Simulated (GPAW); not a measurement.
## A GW run on CsBr (Pm-3m) in GPAW, with inputs changed

Aim: change inputs of a GW run on CsBr (Pm-3m) and see what moves.

Main program and level: GPAW 26.7.0; LDA and many-body steps on it, plane waves.

The database entry behind the starting cell differs from later determinations by our own check (0.1 to 0.3 % short, probably kX units), so it need not match the best structure at ambient conditions.

## (1) The starting structure

The structure is cubic, space group Pm-3m (No. 221). The conventional cell has a = 4.286 Å, b = 4.286 Å, c = 4.286 Å, α = 90.00°, β = 90.00°, γ = 90.00°. Cs has 8 Br at 3.71 Å nearest. Nearest to Br lie 8 Cs at 3.71 Å. Farther neighbours and most contacts between anions are not listed.

Coordinates:

```
Cs Br
1.0
     4.28600    0.00000    0.00000
     0.00000    4.28600    0.00000
     0.00000    0.00000    4.28600
Cs Br
1 1
Direct
  0.00000 0.00000 0.00000
  0.50000 0.50000 0.50000
```

The cell and positions come from the Crystallography Open Database and are kept as given unless a step says otherwise. Spin-orbit coupling is left out unless a step names it.

## (2) Base

This step: GPAW 26.7.0; G0W0 on LDA, plane waves, PAW.

G0W0 replaces the xc potential by the self-energy, built once from these orbitals. Only a window of levels is corrected, while the sums run over the empty bands that the input names.

Input file run.py:

```python
import json
import numpy as np
from gpaw.mpi import world
from gpaw.response.g0w0 import G0W0

gw = G0W0('full.gpw',
    filename='gw',
    kpts=[0],
    bands=(6, 10),
    ecut=48,
    nbands=59,
    integrate_gamma='WS',
    ppa=True)
gw.calculate()
res = {mode: {k: v for k, v in r.items() if k != 'sigma_eskwn'}
       for mode, r in gw.all_results.items()}

if world.rank == 0:
    with open('result.json', 'w') as f:
        json.dump(res, f, default=lambda x: x.tolist())
```

Launch:

```
$ mpirun -n 4 gpaw python run.py
```

Numbers of over 12 decimals in the logs are rounded to 6 here.

Log:

```text
Using integrator: PointIntegrator
FrequencyGridDescriptor(from 0.000+0.000j to 0.000+27.211j eV, 2 points)
Nonperiodic BCs:  [False False False]
Using integrator: PointIntegrator
FrequencyGridDescriptor(from 0.000+0.000j to 0.000+27.211j eV, 2 points)
Nonperiodic BCs:  [False False False]
  ___  _ _ _
 |   || | | |
 | | || | | |
 |__ ||_____|
 |___|

BZ k-points: Symmetries present (total): 48

  [... matrices ...]
64 k-points: 4 x 4 x 4 Monkhorst-Pack grid + [1/8,1/8,1/8]
10 k-points in the irreducible part of the Brillouin zone
       k-points in crystal coordinates                weights
   0:     0.00000000    0.00000000    0.00000000          1/64
   1:     0.25000000    0.00000000    0.00000000          6/64
   2:     0.25000000    0.25000000    0.00000000         12/64
   3:     0.25000000    0.25000000    0.25000000          8/64
   4:     0.50000000    0.00000000    0.00000000          3/64
   5:     0.50000000    0.25000000    0.00000000         12/64
   6:     0.50000000    0.25000000    0.25000000         12/64
   7:     0.50000000    0.50000000    0.00000000          3/64
   8:     0.50000000    0.50000000    0.25000000          6/64
   9:     0.50000000    0.50000000    0.50000000          1/64

Distributing spins, k-points and bands (1 x 1 x 4) over 4 processes
Number of blocks: 1

Quasi particle states:
k-points (IBZ indices): [0]
Band range: (6, 10)
  [... matrices ...]
Computational parameters:
Plane wave cut-off: 48 eV
Number of bands: 59
Coulomb cutoff: None
Broadening: 0.1 eV

fxc modes: GW
Kernel: RPA
Using Godby-Needs plasmon-pole approximation:
  Fitting energy: i*E0, E0 = 1.000 Hartree
Summing all q:

Calculating screened Coulomb potential
No Coulomb truncation
FrequencyGridDescriptor(from 0.000+0.000j to 0.000+27.211j eV, 2 points)
Removing empty qpoint cache files...

Calculating chi0 body with:
    Ground state adapter containing:
    Number of spins: 1
    Number of kpoints: 64
    Number of irreducible kpoints: 10
    Number of completely occupied states: 8
    Number of partially occupied states: 8
    Occupied states memory: 1.130493 M / cpu

    Linear response parametrization:
    q_c: [0.0, 0.0, 0.0]
    Number of frequency points: 2
    Planewave cutoff: 48.0
    Number of bands: 59
    Number of planewaves: 57
    Broadening (eta): 1e-06
    comm.size: 4
    kncomm.size: 4
    blockcomm.size: 1

    Memory estimate of potentially large arrays:
        chi0_wGG: 0.099152 M / cpu
Integrating chi0 body.

Symmetries of q_c:
    Direct symmetries (Uq -> q): 48
    Indirect symmetries (TUq -> q): 0
In total 48 allowed symmetries.

  [... matrices ...]
10 groups of equivalent kpoints. 84.375% reduction.

Integral kind: response function
Integrating chi0 head and wings.

Symmetries of q_c:
    Direct symmetries (Uq -> q): 48
    Indirect symmetries (TUq -> q): 0
In total 48 allowed symmetries.

  [... matrices ...]
10 groups of equivalent kpoints. 84.375% reduction.

Integral kind: response function wings

Calculating chi0 body with:
    Ground state adapter containing:
    Number of spins: 1
    Number of kpoints: 64
    Number of irreducible kpoints: 10
    Number of completely occupied states: 8
    Number of partially occupied states: 8
    Occupied states memory: 1.130493 M / cpu

[... the further q-points ...]

Results:
f:      Occupation numbers
eps:     KS-eigenvalues [eV]
vxc:     KS vxc [eV]
exx:     Exact exchange [eV]
sigma:   Self-energies [eV]
dsigma:  Self-energy derivatives
Z:       Renormalization factors
qp:      QP-energies [eV]

k-point 0 (0): (0.000, 0.000, 0.000)                GW
band       f     eps     vxc     exx   sigma  dsigma       Z      qp
                                                                   GW
   6   1.000   1.970 -15.954 -19.451   2.370  -0.226   0.816   1.051
   7   1.000   1.970 -15.954 -19.451   2.370  -0.226   0.816   1.051
   8   0.000   6.106  -9.861  -5.364  -3.060  -0.162   0.860   7.343
   9   0.000   6.659  -8.452  -4.042  -3.007  -0.163   0.860   7.866
```

Elapsed: 9 s, on 4 MPI ranks of Intel Xeon 6975P-C (Granite Rapids), shared host; peak memory 1 GiB.

Numbers from this step:

* G0W0 gap on the points computed: 6.292 eV
* least direct G0W0 gap on the computed points: 6.292 eV
* Z at the valence top: 0.8160
* Z at the conduction bottom: 0.8604
* starting gap on the mesh: 4.136 eV
* k of the valence top: 0, 0, 0
* k of the conduction bottom: 0, 0, 0

The gap on the mesh goes from 4.14 eV to 6.29 eV, a correction of +2.16 eV.

## (3) Fit frequency of the plasmon pole

Edit run.py of step 2 so:

```diff
@@ -9,6 +9,7 @@
     bands=(6, 10),
-    ecut=48,
-    nbands=59,
+    ecut=64,
+    nbands=91,
     integrate_gamma='WS',
-    ppa=True)
+    ppa=True,
+    E0=10.0)
 gw.calculate()
```

Launch:

```
$ mpirun -n 4 gpaw python run.py
```

Log:

```text
Using integrator: PointIntegrator
FrequencyGridDescriptor(from 0.000+0.000j to 0.000+10.000j eV, 2 points)
Nonperiodic BCs:  [False False False]
Using integrator: PointIntegrator
FrequencyGridDescriptor(from 0.000+0.000j to 0.000+10.000j eV, 2 points)
Nonperiodic BCs:  [False False False]
  ___  _ _ _
 |   || | | |
 | | || | | |
 |__ ||_____|
 |___|

BZ k-points: Symmetries present (total): 48

  [... matrices ...]
64 k-points: 4 x 4 x 4 Monkhorst-Pack grid + [1/8,1/8,1/8]
10 k-points in the irreducible part of the Brillouin zone
       k-points in crystal coordinates                weights
   0:     0.00000000    0.00000000    0.00000000          1/64
   1:     0.25000000    0.00000000    0.00000000          6/64
   2:     0.25000000    0.25000000    0.00000000         12/64
[...]
8:     0.50000000    0.50000000    0.25000000          6/64
   9:     0.50000000    0.50000000    0.50000000          1/64

Distributing spins, k-points and bands (1 x 1 x 4) over 4 processes
Number of blocks: 1

Quasi particle states:
k-points (IBZ indices): [0]
Band range: (6, 10)
  [... matrices ...]
Computational parameters:
Plane wave cut-off: 64 eV
Number of bands: 91
Coulomb cutoff: None
Broadening: 0.1 eV

fxc modes: GW
Kernel: RPA
Using Godby-Needs plasmon-pole approximation:
  Fitting energy: i*E0, E0 = 0.367 Hartree
Summing all q:

Calculating screened Coulomb potential
No Coulomb truncation
FrequencyGridDescriptor(from 0.000+0.000j to 0.000+10.000j eV, 2 points)
Removing empty qpoint cache files...

Calculating chi0 body with:
    Ground state adapter containing:
    Number of spins: 1
    Number of kpoints: 64
    Number of irreducible kpoints: 10
    Number of completely occupied states: 8
    Number of partially occupied states: 8
    Occupied states memory: 1.130493 M / cpu

    Linear response parametrization:
    q_c: [0.0, 0.0, 0.0]
    Number of frequency points: 2
    Planewave cutoff: 64.0
    Number of bands: 91
    Number of planewaves: 81
    Broadening (eta): 1e-06
    comm.size: 4
    kncomm.size: 4
    blockcomm.size: 1

    Memory estimate of potentially large arrays:
        chi0_wGG: 0.200226 M / cpu
Integrating chi0 body.

Symmetries of q_c:
    Direct symmetries (Uq -> q): 48
    Indirect symmetries (TUq -> q): 0
In total 48 allowed symmetries.

  [... matrices ...]
10 groups of equivalent kpoints. 84.375% reduction.

Integral kind: response function
Integrating chi0 head and wings.

Symmetries of q_c:
    Direct symmetries (Uq -> q): 48
    Indirect symmetries (TUq -> q): 0
In total 48 allowed symmetries.

  [... matrices ...]
10 groups of equivalent kpoints. 84.375% reduction.

Integral kind: response function wings

Calculating chi0 body with:
    Ground state adapter containing:
    Number of spins: 1
    Number of kpoints: 64
    Number of irreducible kpoints: 10
    Number of completely occupied states: 8
    Number of partially occupied states: 8
    Occupied states memory: 1.130493 M / cpu

[... the further q-points ...]

Results:
f:      Occupation numbers
eps:     KS-eigenvalues [eV]
vxc:     KS vxc [eV]
exx:     Exact exchange [eV]
sigma:   Self-energies [eV]
dsigma:  Self-energy derivatives
Z:       Renormalization factors
qp:      QP-energies [eV]

k-point 0 (0): (0.000, 0.000, 0.000)                GW
band       f     eps     vxc     exx   sigma  dsigma       Z      qp
                                                                   GW
   6   1.000   1.970 -15.954 -19.451   2.251  -0.253   0.798   0.975
   7   1.000   1.970 -15.954 -19.451   2.251  -0.253   0.798   0.976
   8   0.000   6.106  -9.861  -5.364  -3.042  -0.184   0.845   7.336
   9   0.000   6.659  -8.452  -4.042  -3.010  -0.186   0.843   7.840
```

It took 12 s on 4 MPI ranks; peak memory 1 GiB; 46 s of CPU time.

Numbers from this step:

```yaml
g0w0_gap_on_the_points_computed: 6.360 eV
least_direct_g0w0_gap_on_the_computed_points: 6.360 eV
z_at_the_valence_top: 0.7978
z_at_the_conduction_bottom: 0.8449
starting_gap_on_the_mesh: 4.136 eV
k_of_the_valence_top: 0, 0, 0
k_of_the_conduction_bottom: 0, 0, 0
```

Against G0W0 in GPAW (4×4×4 mesh, 59 bands, screening to 48 eV, Godby-Needs plasmon pole), the gap moves by +0.068 eV.

## (4) Unknown kernel

This step: G0W0 with a vertex from the B3LYP kernel on LDA, plane waves, PAW.

Edit run.py of step 3 so:

```diff
@@ -13,3 +13,3 @@
     ppa=True,
-    E0=10.0)
+    xc='B3LYP')
 gw.calculate()
```

Launch:

```
$ mpirun -n 4 gpaw python run.py
```

Log:

```text
Using integrator: PointIntegrator
FrequencyGridDescriptor(from 0.000+0.000j to 0.000+27.211j eV, 2 points)
Nonperiodic BCs:  [False False False]
Using integrator: PointIntegrator
FrequencyGridDescriptor(from 0.000+0.000j to 0.000+27.211j eV, 2 points)
Nonperiodic BCs:  [False False False]

--- the script ended with ---
AttributeError: 'XCFlags' object has no attribute 'xc'
```

Elapsed: 12 s, on 4 MPI ranks; peak memory 0.58 GiB.

The run stopped with an error after 12 s.

The program's words: AttributeError: 'XCFlags' object has no attribute 'xc'

The fault put into this input: unknown kernel.

## (5) The runs together

Times are wall times on 4 MPI ranks of Intel Xeon 6975P-C (Granite Rapids), shared host, good to a factor of about two.

| run | mesh | bands | screening cutoff (eV) | DFT gap (eV) | gap on the mesh (eV) | direct (eV) | time |
| --- | --- | --- | --- | --- | --- | --- | --- |
| base | 4×4×4 | 59 | 48 | 4.136 | 6.292 | 6.292 | 9 s |
| fit frequency of the plasmon pole | 4×4×4 | 91 | 64 | 4.136 | 6.360 | 6.360 | 12 s |

## (6) What came out

| Item | Value |
| --- | --- |
| base | 6.292 eV |
| fit frequency of the plasmon pole | 6.360 eV |
| known limits | not at the basis limit; no spin-orbit coupling |

Fit frequency of the plasmon pole: +0.068 eV against base (keys changed: ecut_chi, nbands and E0; the shift is their joint effect). Bands and cutoff are finite, so the gap is not at the basis limit. The miss can reach some tenths of an eV and take either sign; the mesh is an error of its own. These stock PAW sets were not made for GW; the filled d or f shell of Br lies in the frozen core, which bears on start and correction. In the G0W0 runs levels were corrected at 1 k point alone, so a gap called «on the mesh» is the least over those, and an edge elsewhere would be missed. The many-body steps are scalar-relativistic: spin-orbit coupling is not in them.

[Paths, hosts, dates, memory and timing lines, banners, echoed tables and standing remarks are left out of the program output.]

[Logs are printed without paths, hosts, clocks, repeated set-up lines and the standing remarks that a program may print on its own settings, such as how far it seeks lower states.]

[Runs of the session that timed out or met a known fault of the program may be left out.]

[Hosts, paths, dates, database ids (printed as entryN), source tags and the programs' standing remarks are cut or masked in the printed files.]
